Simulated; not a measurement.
# Simulated XPS, UPS and emission spectra of MgSe, part 3 of 4

Wanted: projected DOS of MgSe, weighted into photoemission and X-ray emission spectra, at several levels of theory.

DFT, PBEsol, plane-wave PAW, default files, scalar-relativistic (the session's first sound run).

So far. Step 2 (Self-consistent run, DOS and bands): At this level the gap is 1.78 eV on the path.

The database entry behind the starting cell differs from later determinations by our own check (0.1 to 0.3 % short, probably kX units), so it need not match the best structure at ambient conditions.

**5. With RPBE**

This step: DFT, RPBE, plane-wave PAW, default files, scalar-relativistic.

The run is repeated with RPBE on the same cell, to see how much the levels hang on the functional.

input.yaml reads:

```yaml
crystal:
  lattice:
    - [0.0, 2.7255, 2.7255]
    - [2.7255, 0.0, 2.7255]
    - [2.7255, 2.7255, 0.0]
  atoms:
    - { symbol: Se, position: [0.5, 0.5, 0.5] }
    - { symbol: Mg, position: [0.0, 0.0, 0.0] }
kpoints:
  mp_grid: { grid: [10, 10, 10] }
  band_path:
    path:
      - [[0.0, 0.0, 0.0], [0.5, 0.0, 0.5], [0.625, 0.25, 0.625]]
      - [[0.375, 0.375, 0.75], [0.0, 0.0, 0.0], [0.5, 0.5, 0.5], [0.5, 0.25, 0.75], [0.5, 0.0, 0.5]]
    npoints: 15
scf:
  occupations: { method: fermi_dirac, width: 0.02 }
  n_extra_bands: 8
hamiltonian:
  xc: rpbe
  pseudopotentials: { kind: paw }
output:
  forces: true
  stress: true
  dos:
    projected: true
    de: 0.05
    e_range: [-36, 12]
    nscf_kmesh: { grid: [16, 16, 16] }
  fatbands: true
```

Launch:

```console
dft run input.yaml --threads 2 --pin off --max-ram 4096MiB --backend cpu --events-out ev --progress --plain --runs-dir out
```

Numbers of over 12 decimals in the logs are rounded to 6 here.

The log of the run:

```text
[...]
Crystal: 2 atoms, lattice volume = 40.492 Å³
Basis set: ecut = 420 eV, 749 PW (Γ), exchange–correlation on 54×54×54 points (8 copies of the dense FFT grid, shifted against one another)
Bands: 21, of which v1, the nominal top of the filled ones, is band 13 counted from 1 (12 counted from 0)
Symmetry: 48 space group operations
[...]
k-points: 47 of 1000
[...]
SCF iter   1: F=—  HF=-7404.146179 eV  |F-HF|=—  |Δ(HF+E_count)|=         —  Δρ=2.24e-3  dr2=8.56e-4  ethr=1.77e-3  ⟨swp⟩=6.2  Hψ=4689  notcnv=0  defer=5
[...]
SCF iter   6: F=-7404.145884 eV  HF=-7404.145884 eV  |F-HF|=2.18e-9  |Δ(HF+E_count)|=   2.47e-8  Δρ=2.30e-6  dr2=8.44e-10  ethr=4.70e-11  ⟨swp⟩=5.3  Hψ=4019  notcnv=0
SCF 1 converged in 6 iterations: F = -7404.145884 eV  dr2 = 8.44e-10
[...]
SCF converged after 6 iterations
Free energy (F): -7404.145884 eV
[...]
Internal energy: -7404.145884 eV  (E = F + TS)
E sigma→0 (E₀):  -7404.145884 eV
Fermi energy:    8.849260 eV
[...]
--- Stress (GPa, compression-positive) ---
        3.925880      -0.000000      -0.000000
       -0.000000       3.925880       0.000000
        0.000000       0.000000       3.925880
  P = ⅓ Tr σ = 3.9259 GPa (39.259 kbar)
--- Band table (eV; the first three rows and the last of 47) ---
  k-point 0: bands = [... 9 lower, -5.0482, 7.8650, 7.8650, 7.8650, 10.6279, 15.3261, 15.3261, 15.3261, ... 4 higher]
  k-point 1: bands = [... 9 lower, -4.9621, 7.0231, 7.7983, 7.7983, 11.3237, 15.0697, 15.5040, 15.5040, ... 4 higher]
  k-point 2: bands = [... 9 lower, -4.7207, 5.5862, 7.6368, 7.6368, 12.0438, 15.2443, 15.3590, 15.3590, ... 4 higher]
  k-point 46: bands = [... 9 lower, -3.5745, 4.2447, 4.9439, 5.4092, 12.0966, 14.3874, 15.4928, 16.6456, ... 4 higher]
```

Elapsed: 4.6 s, on 2 threads of Arm Neoverse V1, shared host; peak memory 0.32 GiB.

Numbers from this step:

| Item | Value |
| --- | --- |
| free energy | -7404.1459 eV |
| Fermi energy | 8.849 eV |
| pressure | 3.926 GPa |
| gap on the k-mesh | 1.959 eV |
| share of occupied states in no projected shell | 0.0181 of the occupied states in the window |
| gap on the path | 1.959 eV |
| least direct gap on the path | 2.763 eV |

The electronic bands at the labelled points (eV, zero at the valence-band maximum; v1 is the highest filled band, c1 the lowest empty one):

| point | v4 | v3 | v2 | v1 | c1 | c2 |
| --- | --- | --- | --- | --- | --- | --- |
| Γ | -12.91 | 0.00 | 0.00 | 0.00 | 2.76 | 7.46 |
| 0.47 of the way | -12.34 | -2.52 | -0.94 | -0.94 | 4.41 | 5.32 |
| X | -11.47 | -4.24 | -1.77 | -1.77 | 1.96 | 4.02 |
| 0.53 of the way | -11.46 | -4.09 | -2.42 | -1.67 | 2.49 | 4.74 |
| U | -11.47 | -3.75 | -3.30 | -1.43 | 3.17 | 6.34 |
| jump to K | -11.47 | -3.75 | -3.30 | -1.43 | 3.17 | 6.34 |
| 0.53 of the way | -12.29 | -3.02 | -1.39 | -0.23 | 5.35 | 6.68 |
| Γ | -12.91 | 0.00 | 0.00 | 0.00 | 2.76 | 7.46 |
| 0.53 of the way | -12.37 | -3.19 | -0.35 | -0.35 | 4.22 | 7.04 |
| L | -11.79 | -4.91 | -0.58 | -0.58 | 3.92 | 6.20 |
| 0.47 of the way | -11.64 | -4.46 | -2.08 | -1.12 | 4.93 | 5.39 |
| W | -11.44 | -3.29 | -3.29 | -2.51 | 4.66 | 7.10 |
| 0.47 of the way | -11.45 | -3.96 | -2.40 | -2.23 | 3.18 | 5.25 |
| X | -11.47 | -4.24 | -1.77 | -1.77 | 1.96 | 4.02 |

Of the projections kept (Se s, Se p, Mg s, not projected), the largest for each band there; the rest of the weight can lie on other orbitals:

| point | v4 | v3 | v2 | v1 | c1 | c2 |
| --- | --- | --- | --- | --- | --- | --- |
| Γ | Se s 0.62 | Se p 0.99 | Se p 0.99 | Se p 0.99 | Mg s 0.62 | not projected 1.00 |
| X | Se s 0.95 | Se p 0.98 | Se p 0.97 | Se p 0.97 | Mg s 0.93 | not projected 1.00 |
| U | Se s 0.99 | Se p 0.98 | Se p 0.81 | Se p 0.97 | Mg s 0.61 | not projected 0.79 |
| K | Se s 0.99 | Se p 0.98 | Se p 0.81 | Se p 0.97 | Mg s 0.61 | not projected 0.79 |
| Γ | Se s 0.62 | Se p 0.99 | Se p 0.99 | Se p 0.99 | Mg s 0.62 | not projected 1.00 |
| L | Se s 0.99 | Se p 0.72 | Se p 0.99 | Se p 0.99 | not projected 0.99 | not projected 1.00 |

The electronic bands as a text plot (rows in eV, shown from -8.0 to 4.0 only):

```
    3.8 |  +   +     +     +        +          ++++         +
    3.3 | +     ++       ++          +  ++                   +
    2.8 |+        +     +             ++                      +
    2.3 |          +  ++                                       +
    1.8 |           ++                                          +
    1.3 |
    0.8 |
    0.3 |
   -0.2 |****                  ****************
   -0.7 |  * **             ***   ** *   *     *******
   -1.2 |   *  ***       ***     *  *               * **
   -1.7 |    *    *******       *  *      *          *  *      **
   -2.2 |              *      **  *        *          *  * ****
   -2.7 |     **        *    *   *          *          ** * *
   -3.2 |       *        * **   *                        ***
   -3.7 |        **      *******             **         ** ***
   -4.2 |          ******                             **      ***
   -4.7 |                                      *******
   -5.2 |
   -5.7 |
   -6.2 |
   -6.7 |
   -7.2 |
   -7.7 |
         Γ           X  U|K            Γ         L        W     X
```

The two runs compared:

| quantity | this run | base run | difference |
| --- | --- | --- | --- |
| gap on the path (eV) | 1.9592 | 1.7751 | 0.184 |
| least direct gap on the path (eV) | 2.7629 | 2.4993 | 0.264 |
| gap on the k-mesh (eV) | 1.9592 | 1.7751 | 0.184 |

The two runs differ clearly in the least direct gap on the path: 2.76 eV against 2.50 eV.

At this level the gap is 1.96 eV on the path.

**6. With r²SCAN**

This step: DFT, r2SCAN, plane-wave PAW, default files, scalar-relativistic.

The run is repeated with r²SCAN on the same cell, to see how much the levels hang on the functional.

Edit input.yaml of step 5 so:

```diff
@@ -19,3 +19,3 @@
 hamiltonian:
-  xc: rpbe
+  xc: r2scan
   pseudopotentials: { kind: paw }
```

The log of the run:

```text
[...]
Crystal: 2 atoms, lattice volume = 40.492 Å³
Basis set: ecut = 500 eV, 965 PW (Γ), exchange–correlation on 120×120×120 points (64 copies of the dense FFT grid, shifted against one another)
Bands: 21, of which v1, the nominal top of the filled ones, is band 13 counted from 1 (12 counted from 0)
Symmetry: 48 space group operations
[...]
k-points: 47 of 1000
[...]
SCF iter   1: F=—  HF=-7407.413995 eV  |F-HF|=—  |Δ(HF+E_count)|=         —  Δρ=6.59e-3  dr2=1.25e-2  dr2_τ=7.59e-3  ethr=1.77e-3  ⟨swp⟩=6.1  Hψ=4739  notcnv=0  defer=4
[...]
SCF iter   6: F=-7407.454913 eV  HF=-7407.454913 eV  |F-HF|=1.00e-8  |Δ(HF+E_count)|=   7.25e-8  Δρ=5.61e-6  dr2=9.04e-9  dr2_τ=5.24e-10  ethr=3.85e-10  ⟨swp⟩=8.1  Hψ=4341  notcnv=0
SCF 1 converged in 6 iterations: F = -7407.454913 eV  dr2 = 9.04e-9
[...]
SCF converged after 6 iterations
Free energy (F): -7407.454913 eV
[...]
Internal energy: -7407.454913 eV  (E = F + TS)
E sigma→0 (E₀):  -7407.454913 eV
Fermi energy:    8.764323 eV
[...]
--- Stress (GPa, compression-positive) ---
        0.786097       0.000000       0.000000
       -0.000000       0.786097      -0.000000
        0.000000       0.000000       0.786097
  P = ⅓ Tr σ = 0.7861 GPa (7.861 kbar)
--- Band table (eV; the first three rows and the last of 47) ---
  k-point 0: bands = [... 9 lower, -5.8779, 7.5115, 7.5115, 7.5115, 11.0346, 15.5379, 15.5379, 15.5379, ... 4 higher]
  k-point 1: bands = [... 9 lower, -5.7884, 6.7122, 7.4421, 7.4421, 11.6860, 15.3056, 15.7246, 15.7246, ... 4 higher]
  k-point 2: bands = [... 9 lower, -5.5377, 5.2599, 7.2732, 7.2732, 12.3746, 15.5554, 15.5827, 15.5827, ... 4 higher]
  k-point 46: bands = [... 9 lower, -4.3458, 3.8251, 4.5395, 5.0565, 12.2775, 14.6200, 15.8094, 16.9947, ... 4 higher]
```

Wall time 8.4 s (2 threads); peak memory 0.44 GiB.

This step gave:

* free energy: -7407.4549 eV
* Fermi energy: 8.764 eV
* pressure: 0.7861 GPa
* gap on the k-mesh: 2.498 eV
* share of occupied states in no projected shell: 0.0161 of the occupied states in the window
* gap on the path: 2.498 eV
* least direct gap on the path: 3.523 eV

The electronic bands at the labelled points (eV, zero at the valence-band maximum; v1 is the highest filled band, c1 the lowest empty one):

| point | v4 | v3 | v2 | v1 | c1 | c2 |
| --- | --- | --- | --- | --- | --- | --- |
| Γ | -13.39 | 0.00 | 0.00 | 0.00 | 3.52 | 8.03 |
| 0.47 of the way | -12.80 | -2.49 | -0.96 | -0.96 | 5.01 | 5.87 |
| X | -11.89 | -4.32 | -1.82 | -1.82 | 2.50 | 4.52 |
| 0.53 of the way | -11.88 | -4.17 | -2.45 | -1.72 | 3.02 | 5.26 |
| U | -11.89 | -3.82 | -3.33 | -1.47 | 3.71 | 6.92 |
| jump to K | -11.89 | -3.82 | -3.33 | -1.47 | 3.71 | 6.92 |
| 0.53 of the way | -12.74 | -3.01 | -1.40 | -0.25 | 6.04 | 7.32 |
| Γ | -13.39 | 0.00 | 0.00 | 0.00 | 3.52 | 8.03 |
| 0.53 of the way | -12.82 | -3.19 | -0.37 | -0.37 | 4.88 | 7.61 |
| L | -12.22 | -4.97 | -0.61 | -0.61 | 4.53 | 6.74 |
| 0.47 of the way | -12.07 | -4.51 | -2.10 | -1.15 | 5.49 | 6.00 |
| W | -11.85 | -3.35 | -3.35 | -2.51 | 5.20 | 7.76 |
| 0.47 of the way | -11.87 | -4.03 | -2.44 | -2.24 | 3.71 | 5.79 |
| X | -11.89 | -4.32 | -1.82 | -1.82 | 2.50 | 4.52 |

Of the projections kept (Se s, Se p, Mg s, not projected), the largest for each band there; the rest of the weight can lie on other orbitals:

| point | v4 | v3 | v2 | v1 | c1 | c2 |
| --- | --- | --- | --- | --- | --- | --- |
| Γ | Se s 0.62 | Se p 0.99 | Se p 0.99 | Se p 0.99 | Mg s 0.62 | not projected 1.00 |
| X | Se s 0.95 | Se p 0.99 | Se p 0.98 | Se p 0.98 | Mg s 0.93 | not projected 1.00 |
| U | Se s 0.98 | Se p 0.98 | Se p 0.82 | Se p 0.97 | Mg s 0.61 | not projected 0.80 |
| K | Se s 0.98 | Se p 0.98 | Se p 0.82 | Se p 0.97 | Mg s 0.61 | not projected 0.80 |
| Γ | Se s 0.62 | Se p 0.99 | Se p 0.99 | Se p 0.99 | Mg s 0.62 | not projected 1.00 |
| L | Se s 0.99 | Se p 0.74 | Se p 0.99 | Se p 0.99 | not projected 0.99 | not projected 1.00 |

The electronic bands as a text plot (rows in eV, shown from -8.0 to 4.5 only):

```
    4.3 |  +    +    +    ++        ++   +                  +
    3.7 |++      +       +            +++                    +
    3.2 |         +     +                                     +
    2.7 |          +++++                                       ++
    2.2 |
    1.7 |
    1.1 |
    0.6 |
    0.1 |**                      *********
   -0.4 | ****                ***  ***  * *********
   -1.0 |  ** **           ***   ** *    *         ***
   -1.5 |    *  ***     ***        *                * **
   -2.0 |          *****       ** *       **         *  *    ****
   -2.5 |     *        **    **  *          *         ** *****
   -3.0 |      **        *  *                           ** **
   -3.6 |        **       **   **            *           ****
   -4.1 |          ******* ****               *        **    ****
   -4.6 |                                      **   ***
   -5.1 |                                        ***
   -5.7 |
   -6.2 |
   -6.7 |
   -7.2 |
   -7.7 |
         Γ           X  U|K            Γ         L        W     X
```

Side by side:

| quantity | this run | base run | difference |
| --- | --- | --- | --- |
| gap on the path (eV) | 2.4982 | 1.7751 | 0.723 |
| least direct gap on the path (eV) | 3.5231 | 2.4993 | 1.02 |
| gap on the k-mesh (eV) | 2.4982 | 1.7751 | 0.723 |

One result that differs is the least direct gap on the path, 3.52 eV against 2.50 eV.

At this level the gap is 2.50 eV on the path.

**7. Another volume**

This step: DFT, PBEsol, plane-wave PAW, default files, scalar-relativistic.

A changed volume shows how band widths and levels follow the bond length.

The cell differs from the one that the last finished run ended in (a 3.854 → 3.802 Å, b 3.854 → 3.802 Å, c 3.854 → 3.802 Å).

Edit input.yaml of step 6 so:

```diff
@@ -2,5 +2,5 @@
   lattice:
-    - [0.0, 2.7255, 2.7255]
-    - [2.7255, 0.0, 2.7255]
-    - [2.7255, 2.7255, 0.0]
+    - [0.0, 2.6886644034, 2.6886644034]
+    - [2.6886644034, 0.0, 2.6886644034]
+    - [2.6886644034, 2.6886644034, 0.0]
   atoms:
@@ -19,3 +19,3 @@
 hamiltonian:
-  xc: r2scan
+  xc: pbesol
   pseudopotentials: { kind: paw }
```

The log of the run:

```text
[...]
Crystal: 2 atoms, lattice volume = 38.872 Å³
Basis set: ecut = 420 eV, 749 PW (Γ), exchange–correlation on 54×54×54 points (8 copies of the dense FFT grid, shifted against one another)
Bands: 21, of which v1, the nominal top of the filled ones, is band 13 counted from 1 (12 counted from 0)
Symmetry: 48 space group operations
[...]
k-points: 47 of 1000
[...]
SCF iter   1: F=—  HF=-7338.771950 eV  |F-HF|=—  |Δ(HF+E_count)|=         —  Δρ=2.64e-3  dr2=2.97e-3  ethr=1.77e-3  ⟨swp⟩=6.0  Hψ=4655  notcnv=0  defer=3
[...]
SCF iter   6: F=-7338.770864 eV  HF=-7338.770864 eV  |F-HF|=7.73e-11  |Δ(HF+E_count)|=  3.00e-11  Δρ=8.55e-7  dr2=1.63e-10  ethr=9.38e-12  ⟨swp⟩=5.1  Hψ=3510  notcnv=0
SCF 1 converged in 6 iterations: F = -7338.770864 eV  dr2 = 1.63e-10
[...]
SCF converged after 6 iterations
Free energy (F): -7338.770864 eV
[...]
Internal energy: -7338.770864 eV  (E = F + TS)
E sigma→0 (E₀):  -7338.770864 eV
Fermi energy:    9.138166 eV
[...]
--- Stress (GPa, compression-positive) ---
        2.817860      -0.000000       0.000000
        0.000000       2.817860       0.000000
       -0.000000       0.000000       2.817860
  P = ⅓ Tr σ = 2.8179 GPa (28.179 kbar)
--- Band table (eV; the first three rows and the last of 47) ---
  k-point 0: bands = [... 9 lower, -4.9928, 8.2153, 8.2153, 8.2153, 10.9927, 15.5545, 15.5545, 15.5545, ... 4 higher]
  k-point 1: bands = [... 9 lower, -4.8999, 7.3172, 8.1417, 8.1417, 11.7117, 15.2940, 15.7461, 15.7461, ... 4 higher]
  k-point 2: bands = [... 9 lower, -4.6385, 5.7971, 7.9644, 7.9644, 12.3671, 15.5739, 15.6393, 15.6393, ... 4 higher]
  k-point 46: bands = [... 9 lower, -3.3743, 4.3333, 5.0725, 5.5802, 12.4438, 14.6050, 15.8495, 16.9801, ... 4 higher]
```

The job ended after 4.5 s (2 threads; peak memory 0.32 GiB).

This step gave:

```
free energy                                    : -7338.7709 eV
Fermi energy                                   : 9.138 eV
pressure                                       : 2.818 GPa
gap on the k-mesh                              : 1.838 eV
share of occupied states in no projected shell : 0.019 of the occupied states in the window
gap on the path                                : 1.838 eV
least direct gap on the path                   : 2.777 eV
```

Electronic bands along the path, in eV, zero at the valence-band maximum; v1 is the highest filled band, c1 the lowest empty one:

| point | v4 | v3 | v2 | v1 | c1 | c2 |
| --- | --- | --- | --- | --- | --- | --- |
| Γ | -13.21 | 0.00 | 0.00 | 0.00 | 2.78 | 7.34 |
| 0.53 of the way | -12.43 | -3.06 | -1.21 | -1.21 | 3.91 | 4.77 |
| X | -11.63 | -4.53 | -1.90 | -1.90 | 1.84 | 3.73 |
| 0.53 of the way | -11.62 | -4.38 | -2.60 | -1.79 | 2.38 | 4.51 |
| U | -11.63 | -4.02 | -3.53 | -1.54 | 3.04 | 6.26 |
| jump to K | -11.63 | -4.02 | -3.53 | -1.54 | 3.04 | 6.26 |
| 0.47 of the way | -12.36 | -3.58 | -1.88 | -0.38 | 5.40 | 6.57 |
| Γ | -13.21 | 0.00 | 0.00 | 0.00 | 2.78 | 7.34 |
| 0.53 of the way | -12.61 | -3.39 | -0.38 | -0.38 | 4.13 | 6.97 |
| L | -11.98 | -5.21 | -0.64 | -0.64 | 3.76 | 6.11 |
| 0.47 of the way | -11.81 | -4.74 | -2.25 | -1.22 | 4.86 | 5.30 |
| W | -11.59 | -3.54 | -3.54 | -2.69 | 4.69 | 7.08 |
| 0.47 of the way | -11.60 | -4.24 | -2.58 | -2.39 | 3.12 | 5.05 |
| X | -11.63 | -4.53 | -1.90 | -1.90 | 1.84 | 3.73 |

Of the projections kept (Se s, Se p, Mg s, not projected), the largest for each band there; the rest of the weight can lie on other orbitals:

| point | v4 | v3 | v2 | v1 | c1 | c2 |
| --- | --- | --- | --- | --- | --- | --- |
| Γ | Se s 0.60 | Se p 0.99 | Se p 0.99 | Se p 0.99 | Mg s 0.60 | not projected 1.00 |
| X | Se s 0.95 | Se p 0.98 | Se p 0.97 | Se p 0.97 | Mg s 0.93 | not projected 1.00 |
| U | Se s 0.99 | Se p 0.98 | Se p 0.81 | Se p 0.97 | Mg s 0.60 | not projected 0.78 |
| K | Se s 0.99 | Se p 0.98 | Se p 0.81 | Se p 0.97 | Mg s 0.60 | not projected 0.78 |
| Γ | Se s 0.60 | Se p 0.99 | Se p 0.99 | Se p 0.99 | Mg s 0.60 | not projected 1.00 |
| L | Se s 0.99 | Se p 0.72 | Se p 0.99 | Se p 0.99 | not projected 0.99 | not projected 1.00 |

The electronic bands as a text plot (rows in eV, shown from -8.0 to 3.7 only):

```
    3.5 | +     +    +    ++         +   +
    3.0 |+       +       +            +++                    +
    2.5 |         +    ++                                     +
    2.0 |          ++++                                        ++
    1.5 |
    1.0 |
    0.6 |
    0.1 |**                      *********
   -0.4 | ****                 **  ***  * *********
   -0.9 |  *  *             ***   * *    *        ****
   -1.4 |   *  ***       ***     *                  * **
   -1.9 |    *    *******       *  *      *          *  *      **
   -2.4 |              *      **  *        *          *  *  ***
   -2.9 |     **        *    *   *          *          *  ***
   -3.4 |       *        * **   *                       ****
   -3.8 |        **      ***  **             *           * **
   -4.3 |          ******   **                *        **    ****
   -4.8 |                                      **   ***
   -5.3 |                                        ***
   -5.8 |
   -6.3 |
   -6.8 |
   -7.3 |
   -7.8 |
         Γ           X  U|K            Γ         L        W     X
```

Maxima picked by a test of local sharpness, so broad peaks and shoulders can be missing; peaks within 0.45 eV of a curve's cut are left out. Valence peaks, by row:

| photon energy (eV) | binding energy (eV) | height (% of the maximum within 13 eV) | main shell | its share (%) |
| --- | --- | --- | --- | --- |
| 21.2 | 4.169 | 91.2 | Se 4p | 99.02 |
| 21.2 | 1.219 | 100 | Se 4p | 99.84 |
| 100 | 11.82 | 100 | Se 4s | 97.54 |
| 100 | 4.169 | 46.36 | Se 4p | 82.77 |
| 100 | 1.519 | 44.23 | Se 4p | 95.49 |
| 1487 | 11.82 | 100 | Se 4s | 98.64 |
| 1487 | 4.169 | 54.44 | Se 4p | 91.81 |
| 5415 | 11.82 | 100 | Se 4s | 99.34 |
| 5415 | 4.169 | 28.75 | Se 4p | 88.11 |

Spectra as before, but with a recipe of its own (widths, and in some runs the light), which changes peak heights and what is resolved: Gaussian 0.3 eV, Lorentzian 0.2 eV plus 0 times the binding energy, unpolarised light, analyser at 45°, Fermi edge at 77 K; some photon energies differ too.

The two runs compared:

| quantity | this run | base run | difference |
| --- | --- | --- | --- |
| gap on the path (eV) | 1.8384 | 1.7751 | 0.0633 |
| least direct gap on the path (eV) | 2.7774 | 2.4993 | 0.278 |
| gap on the k-mesh (eV) | 1.8384 | 1.7751 | 0.0633 |

The two runs differ clearly in the least direct gap on the path: 2.78 eV against 2.50 eV.

(Part 3 of 4 ends here.)

[Logs are printed without paths, hosts, clocks, repeated set-up lines and the standing remarks that a program may print on its own settings, such as how far it seeks lower states.]

[Hosts, paths, dates, database ids (printed as entryN), source tags and the programs' standing remarks are cut or masked in the printed files.]

[Maps of the electrostatic potential energy from the program leave out the sawtooth potential of an applied field or a dipole correction, so their vacuum need not be flat; work functions include it.]

[Peak lists hold at most the 14 tallest peaks of each spectrum; further lines can be left out.]
